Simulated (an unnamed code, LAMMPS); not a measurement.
## Which site? Al in place of Ga in glassy Ga2O3 (115 atoms)

Aim: make Al in place of Ga at several sites of glassy Ga2O3 (115 atoms), relax each, and compare their energies.

Program: the unnamed code. Level of theory: Kohn-Sham DFT, PBE, PAW (set soft_2), plane waves. Results are calculated unless marked as measured.

### 1. The starting structure

The cell holds 115 atoms: 46 Ga and 69 O. Cell: a = 11.054 Å, b = 11.054 Å, c = 11.054 Å, α = 90.0°, β = 90.0°, γ = 90.0°. 115 atoms (46 Fe, 69 O) placed at random at 4.52 g/cm³, melted at 4500 K for 20 ps at fixed volume with the Morse and Coulomb pair potential with partial charges (Pedone, Malavasi, Menziani, Cormack and Segre, J. Phys. Chem. B 110, 11780 (2006)). Quenched from 4500 K to 300 K at 100 K/ps and fixed volume, held 5 ps. Then Fe was replaced by Ga (the potential has no terms for the new elements, so the cell is a start for a DFT relaxation).

Limits known from the start: The quench rate of 100 K/ps is many orders above laboratory rates, so the cell is likely richer in defects and strain than a real sample. The network of bonds at the start is that of the classical potential that made the cell, and needn't be the one that DFT or experiment would give. Sampling is at Γ alone, for a cell whose shortest periodic width is 11 Å.

### 2. Single point at the start

The forces at the start show how far the geometry lies from a minimum of this functional.

The input, input.yaml:

```yaml
crystal:
  lattice:
    - [11.0541, 0.0, 0.0]
    - [0.0, 11.0541, 0.0]
    - [0.0, 0.0, 11.0541]
  atoms:
    - { symbol: Ga, position: [0.42096, 0.69683, 0.6061] }
    - { symbol: Ga, position: [0.4636, 0.26136, 0.08352] }
    - { symbol: Ga, position: [0.05201, 0.46922, 0.82136] }
    - { symbol: Ga, position: [0.6929, 0.97188, 0.30714] }
    - { symbol: Ga, position: [0.18289, 0.74619, 0.83488] }
    - { symbol: Ga, position: [0.51305, 0.94637, 0.53189] }
    - { symbol: Ga, position: [0.51594, 0.5979, 0.01523] }
    - { symbol: Ga, position: [0.36943, 0.48264, 0.75753] }
    - { symbol: Ga, position: [0.74527, 0.75749, 0.52848] }
    - { symbol: Ga, position: [0.44283, 0.82185, 0.89284] }
    - { symbol: Ga, position: [0.80676, 0.47536, 0.00713] }
    - { symbol: Ga, position: [0.04596, 0.1998, 0.61167] }
    - { symbol: Ga, position: [0.23751, 0.24142, 0.8482] }
    - { symbol: Ga, position: [0.01722, 0.66868, 0.06088] }
    - { symbol: Ga, position: [0.7455, 0.80018, 0.03279] }
    - { symbol: Ga, position: [0.29482, 0.7388, 0.13072] }
    - { symbol: Ga, position: [0.04038, 0.9403, 0.18676] }
    - { symbol: Ga, position: [0.69937, 0.41455, 0.2237] }
    - { symbol: Ga, position: [0.64756, 0.51263, 0.72876] }
    - { symbol: Ga, position: [0.00572, 0.24692, 0.05691] }
    - { symbol: Ga, position: [0.27538, 0.97611, 0.66952] }
    - { symbol: Ga, position: [0.99996, 0.45326, 0.27171] }
    - { symbol: Ga, position: [0.88656, 0.19037, 0.32835] }
    - { symbol: Ga, position: [0.55763, 0.49028, 0.47794] }
    - { symbol: Ga, position: [0.22096, 0.49302, 0.46604] }
    - { symbol: Ga, position: [0.97455, 0.94205, 0.52192] }
    - { symbol: Ga, position: [0.95948, 0.99579, 0.84169] }
    - { symbol: Ga, position: [0.82792, 0.25981, 0.79301] }
    - { symbol: Ga, position: [0.18433, 0.21962, 0.31852] }
    - { symbol: Ga, position: [0.38369, 0.24559, 0.59144] }
    - { symbol: Ga, position: [0.52475, 0.1409, 0.81624] }
    - { symbol: Ga, position: [0.00969, 0.64253, 0.52874] }
    - { symbol: Ga, position: [0.81247, 0.6981, 0.26942] }
    - { symbol: Ga, position: [0.19824, 0.44752, 0.03264] }
    - { symbol: Ga, position: [0.66294, 0.85111, 0.77079] }
    - { symbol: Ga, position: [0.53163, 0.19312, 0.3486] }
    - { symbol: Ga, position: [0.86106, 0.42109, 0.50876] }
    - { symbol: Ga, position: [0.20596, 0.82938, 0.43798] }
    - { symbol: Ga, position: [0.24599, 0.99536, 0.99534] }
    - { symbol: Ga, position: [0.89727, 0.7188, 0.77423] }
    - { symbol: Ga, position: [0.76419, 0.15205, 0.07152] }
    - { symbol: Ga, position: [0.3663, 0.98193, 0.26821] }
    - { symbol: Ga, position: [0.53623, 0.7196, 0.29722] }
    - { symbol: Ga, position: [0.39576, 0.46518, 0.25958] }
    - { symbol: Ga, position: [0.53479, 0.00987, 0.05117] }
    - { symbol: Ga, position: [0.74996, 0.10128, 0.57818] }
    - { symbol: O, position: [0.141, 0.92504, 0.58095] }
    - { symbol: O, position: [0.76728, 0.41182, 0.83785] }
    - { symbol: O, position: [0.68458, 0.91855, 0.60892] }
    - { symbol: O, position: [0.1626, 0.66276, 0.48144] }
    - { symbol: O, position: [0.63823, 0.55085, 0.33192] }
    - { symbol: O, position: [0.49012, 0.54446, 0.63292] }
    - { symbol: O, position: [0.9112, 0.79768, 0.1358] }
    - { symbol: O, position: [0.11493, 0.61528, 0.93255] }
    - { symbol: O, position: [0.83232, 0.36092, 0.34722] }
    - { symbol: O, position: [0.75851, 0.83431, 0.3722] }
    - { symbol: O, position: [0.59246, 0.74829, 0.94968] }
    - { symbol: O, position: [0.64442, 0.50092, 0.07951] }
    - { symbol: O, position: [0.69126, 0.16802, 0.73038] }
    - { symbol: O, position: [0.99514, 0.41944, 0.99196] }
    - { symbol: O, position: [0.34778, 0.69269, 0.96201] }
    - { symbol: O, position: [0.39306, 0.55547, 0.40991] }
    - { symbol: O, position: [0.03067, 0.46229, 0.4569] }
    - { symbol: O, position: [0.129, 0.55277, 0.17516] }
    - { symbol: O, position: [0.42947, 0.62974, 0.18302] }
    - { symbol: O, position: [0.28677, 0.65738, 0.71075] }
    - { symbol: O, position: [0.92719, 0.08004, 0.17194] }
    - { symbol: O, position: [0.20795, 0.15082, 0.69894] }
    - { symbol: O, position: [0.60048, 0.18771, 0.99708] }
    - { symbol: O, position: [0.50472, 0.5198, 0.86095] }
    - { symbol: O, position: [0.5007, 0.79207, 0.72723] }
    - { symbol: O, position: [0.09983, 0.03824, 0.93996] }
    - { symbol: O, position: [0.16744, 0.26891, 0.01449] }
    - { symbol: O, position: [0.87543, 0.16037, 0.92758] }
    - { symbol: O, position: [0.66808, 0.73561, 0.18274] }
    - { symbol: O, position: [0.02821, 0.82004, 0.8176] }
    - { symbol: O, position: [0.81788, 0.32006, 0.10183] }
    - { symbol: O, position: [0.51263, 0.3131, 0.48697] }
    [... 31 atom lines left out ...]
    - { symbol: O, position: [0.88243, 0.55022, 0.17712] }
    - { symbol: O, position: [0.05126, 0.89037, 0.35781] }
    - { symbol: O, position: [0.68912, 0.97303, 0.11254] }
    - { symbol: O, position: [0.14519, 0.8268, 0.08495] }
    - { symbol: O, position: [0.98836, 0.57651, 0.69593] }
    - { symbol: O, position: [0.9336, 0.05767, 0.67298] }
kpoints:
  mp_grid: { grid: [1, 1, 1] }
hamiltonian:
  xc: pbe
scf:
  occupations: { method: fixed }
output:
  forces: true
```

Started as:

```sh
$ dft run input.yaml --threads 4 --pin off --max-ram 8192MiB --backend cpu --events-out ev --progress --plain --runs-dir out
```

Numbers of over 12 decimals in the logs are rounded to 6 here.

The program printed:

```text
[...]
Pseudopotentials: kind: paw
Pseudopotential: Ga, paw, valence charge 13, recommended cutoff 420 eV (normal), Ga.paw
Pseudopotential: O, paw, valence charge 6, recommended cutoff 420 eV (normal), O.paw
[... 5 lines on functional and potentials left out ...]
Crystal: 115 atoms, lattice volume = 1350.735 Å³
Basis set: ecut = 420 eV, 26529 PW (Γ), exchange–correlation on 150×150×150 points (8 copies of the dense FFT grid, shifted against one another)
Bands: 621, of which v1, the nominal top of the filled ones, is band 506 counted from 1 (505 counted from 0)
Symmetry: 1 space group operations
Space group: P1 (ITA 1), of the structure as read, at distance tolerance 1.1e-4 Å
k-points: 1
[... 5 lines on functional and potentials left out ...]
Initial density: superposition of atomic densities (neutral atoms: chi_scale 0, normalization atom), corrected by the library's trained network
Initial wavefunctions: pseudopotential atomic-orbital guess
[...]
SCF iter   1: F=—  HF=-213181.617872 eV  |F-HF|=—  |Δ(HF+E_count)|=         —  Δρ=2.71e-3  dr2=1.02e-1  ethr=1.77e-3  ⟨swp⟩=5.0  Hψ=1695  notcnv=0  defer=112
preconditioner: auto → Resta (q_TF=auto, 2.600 Å⁻¹)  ε∞=4.8  [insulator: Δε(μ)=0.602 eV  Ē_g=16.477 eV  n_scr=388 (ndim 8)  ℏωp=32.1 eV  f_vac=0.051  ε∞_Penn≈4.8]
[...]
SCF iter   9: F=—  HF=-213181.611745 eV  |F-HF|=—  |Δ(HF+E_count)|=   4.63e-7  Δρ=4.88e-6  dr2=3.59e-7  ethr=2.18e-10  ⟨swp⟩=2.0  Hψ=976  notcnv=0  defer=108
SCF iter  10: F=-213181.611746 eV  HF=-213181.611746 eV  |F-HF|=1.91e-8  |Δ(HF+E_count)|=   1.61e-7  Δρ=2.05e-6  dr2=6.20e-8  ethr=9.88e-12  ⟨swp⟩=4.0  Hψ=1809  notcnv=0
SCF 1 converged in 10 iterations: F = -213181.611746 eV  dr2 = 6.20e-8
[...]
SCF converged after 10 iterations
Free energy (F): -213181.611746 eV
Harris-Foulkes:  -213181.611746 eV  (|F-HF|=1.91e-8)
Internal energy: -213181.611746 eV  (E = F + TS)
E sigma→0 (E₀):  -213181.611746 eV
Fermi energy:    7.077131 eV
--- Per-component energies (eV) ---
[...]
Σ components = -213181.611746   (vs F -213181.611746, Δ=0.00e0)
--- Forces (eV/Å), atoms counted from 1 ---
  atom   1  Ga     0.42007742     1.96652343     0.14719953
  atom   2  Ga    -0.47420282    -0.42810322     0.20556889
  atom   3  Ga    -0.58403719    -0.83178235    -0.07600307
  atom   4  Ga    -0.81329479     1.47618246    -0.49972952
[...]
atom 115  O      0.60287430    -0.45027346     0.34440935
  max |Σ_I F_I| component: 3.74e-5 eV/Å
```

Wall time 11 s (4 threads of Intel Xeon 6975P-C (Granite Rapids), shared host); peak memory 2.3 GiB.

Reading the cycles: dr2 is the Hartree energy of the density residual (eV), the measure of convergence; HF is the Harris–Foulkes estimate of the energy, which meets the free energy F at convergence.

The r.m.s. force at the start is 0.60 eV/Å.

### 3. Relaxation

The atoms are relaxed in the fixed cell, aiming at the force tolerance of the input.

The input, input.yaml:

```yaml
crystal:
  lattice:
    - [11.0541, 0.0, 0.0]
    - [0.0, 11.0541, 0.0]
    - [0.0, 0.0, 11.0541]
  atoms:
    [... the 115 atom lines of step 2 ...]
kpoints:
  mp_grid: { grid: [1, 1, 1] }
hamiltonian:
  xc: pbe
scf:
  occupations: { method: fixed }
output:
  forces: true
relax:
  f_tol: 0.05
  max_steps: 120
```

The program printed:

```text
[...]
Crystal: 115 atoms, lattice volume = 1350.735 Å³
Basis set: ecut = 420 eV, 26529 PW (Γ), exchange–correlation on 150×150×150 points (8 copies of the dense FFT grid, shifted against one another)
Bands: 621, of which v1, the nominal top of the filled ones, is band 506 counted from 1 (505 counted from 0)
Symmetry: 1 space group operations
[...]
k-points: 1
[...]
SCF iter   1: F=—  HF=-213181.617872 eV  |F-HF|=—  |Δ(HF+E_count)|=         —  Δρ=2.71e-3  dr2=1.02e-1  ethr=1.77e-3  ⟨swp⟩=5.0  Hψ=1695  notcnv=0  defer=112
[...]
SCF iter   7: F=-213181.611744 eV  HF=-213181.611740 eV  |F-HF|=3.78e-6  |Δ(HF+E_count)|=   8.52e-8  Δρ=1.90e-5  dr2=5.90e-6  ethr=6.18e-9  ⟨swp⟩=3.0  Hψ=1624  notcnv=0
SCF 1 converged in 7 iterations: F = -213181.611744 eV  dr2 = 5.90e-6
[...]
relax step   1: F+E_penalty+E_count = -213181.61174371 eV  Δ(F+E_penalty+E_count) = +0.000e0 eV  max|allowed force component| = 2.270e0 eV/Å  Δτ_max = 0.0000 Å  (7 SCF iters, dr2 threshold 6.25e-5 eV, accepted)
[...]
relax step   2: F+E_penalty+E_count = -213185.69626111 eV  Δ(F+E_penalty+E_count) = -4.085e0 eV  max|allowed force component| = 1.402e0 eV/Å  Δτ_max = 0.1705 Å  (8 SCF iters, dr2 threshold 1.00e-4 eV, accepted)
[...]
relax step   3: F+E_penalty+E_count = -213188.62065298 eV  Δ(F+E_penalty+E_count) = -2.924e0 eV  max|allowed force component| = 4.430e-1 eV/Å  Δτ_max = 0.2000 Å  (8 SCF iters, dr2 threshold 1.00e-4 eV, accepted)
relax step   4: F+E_penalty+E_count = -213189.61565777 eV  Δ(F+E_penalty+E_count) = -9.950e-1 eV  max|allowed force component| = 4.025e-1 eV/Å  Δτ_max = 0.2000 Å  (8 SCF iters, dr2 threshold 1.96e-5 eV, accepted)
relax step   5: F+E_penalty+E_count = -213190.25465507 eV  Δ(F+E_penalty+E_count) = -6.390e-1 eV  max|allowed force component| = 3.413e-1 eV/Å  Δτ_max = 0.2000 Å  (8 SCF iters, dr2 threshold 1.62e-5 eV, accepted)
relax step   6: F+E_penalty+E_count = -213190.59845634 eV  Δ(F+E_penalty+E_count) = -3.438e-1 eV  max|allowed force component| = 1.647e-1 eV/Å  Δτ_max = 0.2000 Å  (8 SCF iters, dr2 threshold 8.38e-5 eV, accepted)
relax step   7: F+E_penalty+E_count = -213190.82034054 eV  Δ(F+E_penalty+E_count) = -2.219e-1 eV  max|allowed force component| = 2.397e-1 eV/Å  Δτ_max = 0.2000 Å  (9 SCF iters, dr2 threshold 6.31e-6 eV, accepted)
relax step   8: F+E_penalty+E_count = -213190.92971132 eV  Δ(F+E_penalty+E_count) = -1.094e-1 eV  max|allowed force component| = 2.067e-1 eV/Å  Δτ_max = 0.1932 Å  (8 SCF iters, dr2 threshold 1.34e-5 eV, accepted)
relax step   9: F+E_penalty+E_count = -213191.06156325 eV  Δ(F+E_penalty+E_count) = -1.319e-1 eV  max|allowed force component| = 1.366e-1 eV/Å  Δτ_max = 0.2000 Å  (8 SCF iters, dr2 threshold 3.18e-5 eV, accepted)
relax step  10: F+E_penalty+E_count = -213191.18341837 eV  Δ(F+E_penalty+E_count) = -1.219e-1 eV  max|allowed force component| = 9.721e-2 eV/Å  Δτ_max = 0.2000 Å  (8 SCF iters, dr2 threshold 8.15e-6 eV, accepted)
relax step  11: F+E_penalty+E_count = -213190.94495359 eV  Δ(F+E_penalty+E_count) = +2.385e-1 eV  max|allowed force component| = 2.098e0 eV/Å  Δτ_max = 0.1942 Å  (8 SCF iters, dr2 threshold 4.13e-6 eV, rejected (line search))
relax step  12: F+E_penalty+E_count = -213191.22281405 eV  Δ(F+E_penalty+E_count) = -3.940e-2 eV  max|allowed force component| = 8.457e-2 eV/Å  Δτ_max = 0.0971 Å  (11 SCF iters, accepted)
relax step  13: F+E_penalty+E_count = -213191.25870941 eV  Δ(F+E_penalty+E_count) = -3.590e-2 eV  max|allowed force component| = 8.545e-2 eV/Å  Δτ_max = 0.0975 Å  (7 SCF iters, dr2 threshold 3.62e-6 eV, accepted)
relax step  14: F+E_penalty+E_count = -213191.30378300 eV  Δ(F+E_penalty+E_count) = -4.507e-2 eV  max|allowed force component| = 1.316e-1 eV/Å  Δτ_max = 0.1488 Å  (7 SCF iters, dr2 threshold 5.53e-6 eV, accepted)
relax step  15: F+E_penalty+E_count = -213191.37277317 eV  Δ(F+E_penalty+E_count) = -6.899e-2 eV  max|allowed force component| = 1.972e-1 eV/Å  Δτ_max = 0.2000 Å  (7 SCF iters, dr2 threshold 1.73e-5 eV, accepted)
relax step  16: F+E_penalty+E_count = -213191.39396058 eV  Δ(F+E_penalty+E_count) = -2.119e-2 eV  max|allowed force component| = 8.584e-1 eV/Å  Δτ_max = 0.1933 Å  (7 SCF iters, dr2 threshold 3.89e-5 eV, accepted)
relax step  17: F+E_penalty+E_count = -213191.66909024 eV  Δ(F+E_penalty+E_count) = -2.751e-1 eV  max|allowed force component| = 3.122e-1 eV/Å  Δτ_max = 0.2000 Å  (7 SCF iters, dr2 threshold 1.00e-4 eV, accepted)
relax step  18: F+E_penalty+E_count = -213191.87608055 eV  Δ(F+E_penalty+E_count) = -2.070e-1 eV  max|allowed force component| = 3.625e-1 eV/Å  Δτ_max = 0.1953 Å  (8 SCF iters, dr2 threshold 1.29e-5 eV, accepted)
relax step  19: F+E_penalty+E_count = -213192.09920965 eV  Δ(F+E_penalty+E_count) = -2.231e-1 eV  max|allowed force component| = 1.562e-1 eV/Å  Δτ_max = 0.2000 Å  (8 SCF iters, dr2 threshold 1.74e-5 eV, accepted)
relax step  20: F+E_penalty+E_count = -213192.22331915 eV  Δ(F+E_penalty+E_count) = -1.241e-1 eV  max|allowed force component| = 9.345e-2 eV/Å  Δτ_max = 0.2000 Å  (9 SCF iters, dr2 threshold 4.53e-6 eV, accepted)
relax step  21: F+E_penalty+E_count = -213192.25476721 eV  Δ(F+E_penalty+E_count) = -3.145e-2 eV  max|allowed force component| = 7.538e-2 eV/Å  Δτ_max = 0.1650 Å  (11 SCF iters, accepted)
relax step  22: F+E_penalty+E_count = -213192.25542924 eV  Δ(F+E_penalty+E_count) = -6.620e-4 eV  max|allowed force component| = 1.079e-1 eV/Å  Δτ_max = 0.0915 Å  (9 SCF iters, accepted)
relax step  23: F+E_penalty+E_count = -213192.26873892 eV  Δ(F+E_penalty+E_count) = -1.331e-2 eV  max|allowed force component| = 4.964e-2 eV/Å  Δτ_max = 0.0781 Å  (7 SCF iters, dr2 threshold 7.58e-6 eV, accepted)
[...]
relax step  24: F+E_penalty+E_count = -213192.26874016 eV  Δ(F+E_penalty+E_count) = -1.235e-6 eV  max|allowed force component| = 4.977e-2 eV/Å  Δτ_max = 0.0000 Å  (4 SCF iters, accepted)
SCF converged after 4 iterations
Free energy (F): -213192.268740 eV
[...]
Internal energy: -213192.268740 eV  (E = F + TS)
E sigma→0 (E₀):  -213192.268740 eV
Fermi energy:    7.228266 eV
[...]
--- Forces (eV/Å), atoms counted from 1 ---
  atom   1  Ga     0.01054308     0.01712075     0.00466231
  atom   2  Ga     0.04976918    -0.02469034     0.00230429
  atom   3  Ga    -0.01520885     0.00561851    -0.00509652
  atom   4  Ga    -0.00189104     0.00377987    -0.01636357
  atom   5  Ga    -0.00728455     0.01543933     0.01285587
  atom   6  Ga     0.02826901     0.00320278     0.00771774
  atom   7  Ga     0.02584862     0.00245776     0.00414723
  atom   8  Ga     0.02144936    -0.00966749     0.00154784
  atom   9  Ga     0.00098238     0.00752083     0.00035377
  atom  10  Ga    -0.00242823     0.01216822     0.01434500
  atom  11  Ga    -0.01032811    -0.00974080     0.01961318
  atom  12  Ga    -0.01893675    -0.00637048    -0.00326981
  atom  13  Ga    -0.00554733     0.02939148     0.02438415
  atom  14  Ga     0.00043081    -0.00290334     0.00267648
[...]
atom 114  O      0.00315548    -0.00364239     0.00284403
  atom 115  O     -0.00462753    -0.00317328     0.00306617
  max |Σ_I F_I| component: 4.97e-5 eV/Å
--- Relaxed structure (24 steps of the walk, 23 accepted, 0 SCFs on fresh bases) ---
  F+E_penalty+E_count = -213192.26874016 eV   max|allowed force component| = 4.977e-2 eV/Å
  atoms:
    - { symbol: Ga, position: [0.406522, 0.689286, 0.645329] }
    - { symbol: Ga, position: [0.444521, 0.264612, 0.069118] }
    - { symbol: Ga, position: [0.053807, 0.453881, 0.812788] }
    - { symbol: Ga, position: [0.687691, 0.987257, 0.301715] }
[...]
- { symbol: O, position: [0.973220, 0.029274, 0.690756] }
```

Elapsed: 3.8 min, on 4 threads; peak memory 2.3 GiB.

The relaxation converged after 24 steps, 10.7 eV below its start, with a largest force component of 0.050 eV/Å.

(Continued in part 2 of 3.)

[Logs are printed without paths, hosts, clocks, repeated set-up lines and the standing remarks that a program may print on its own settings, such as how far it seeks lower states.]

[Hosts, paths, dates, database ids (printed as entryN), source tags and the programs' standing remarks are cut or masked in the printed files.]
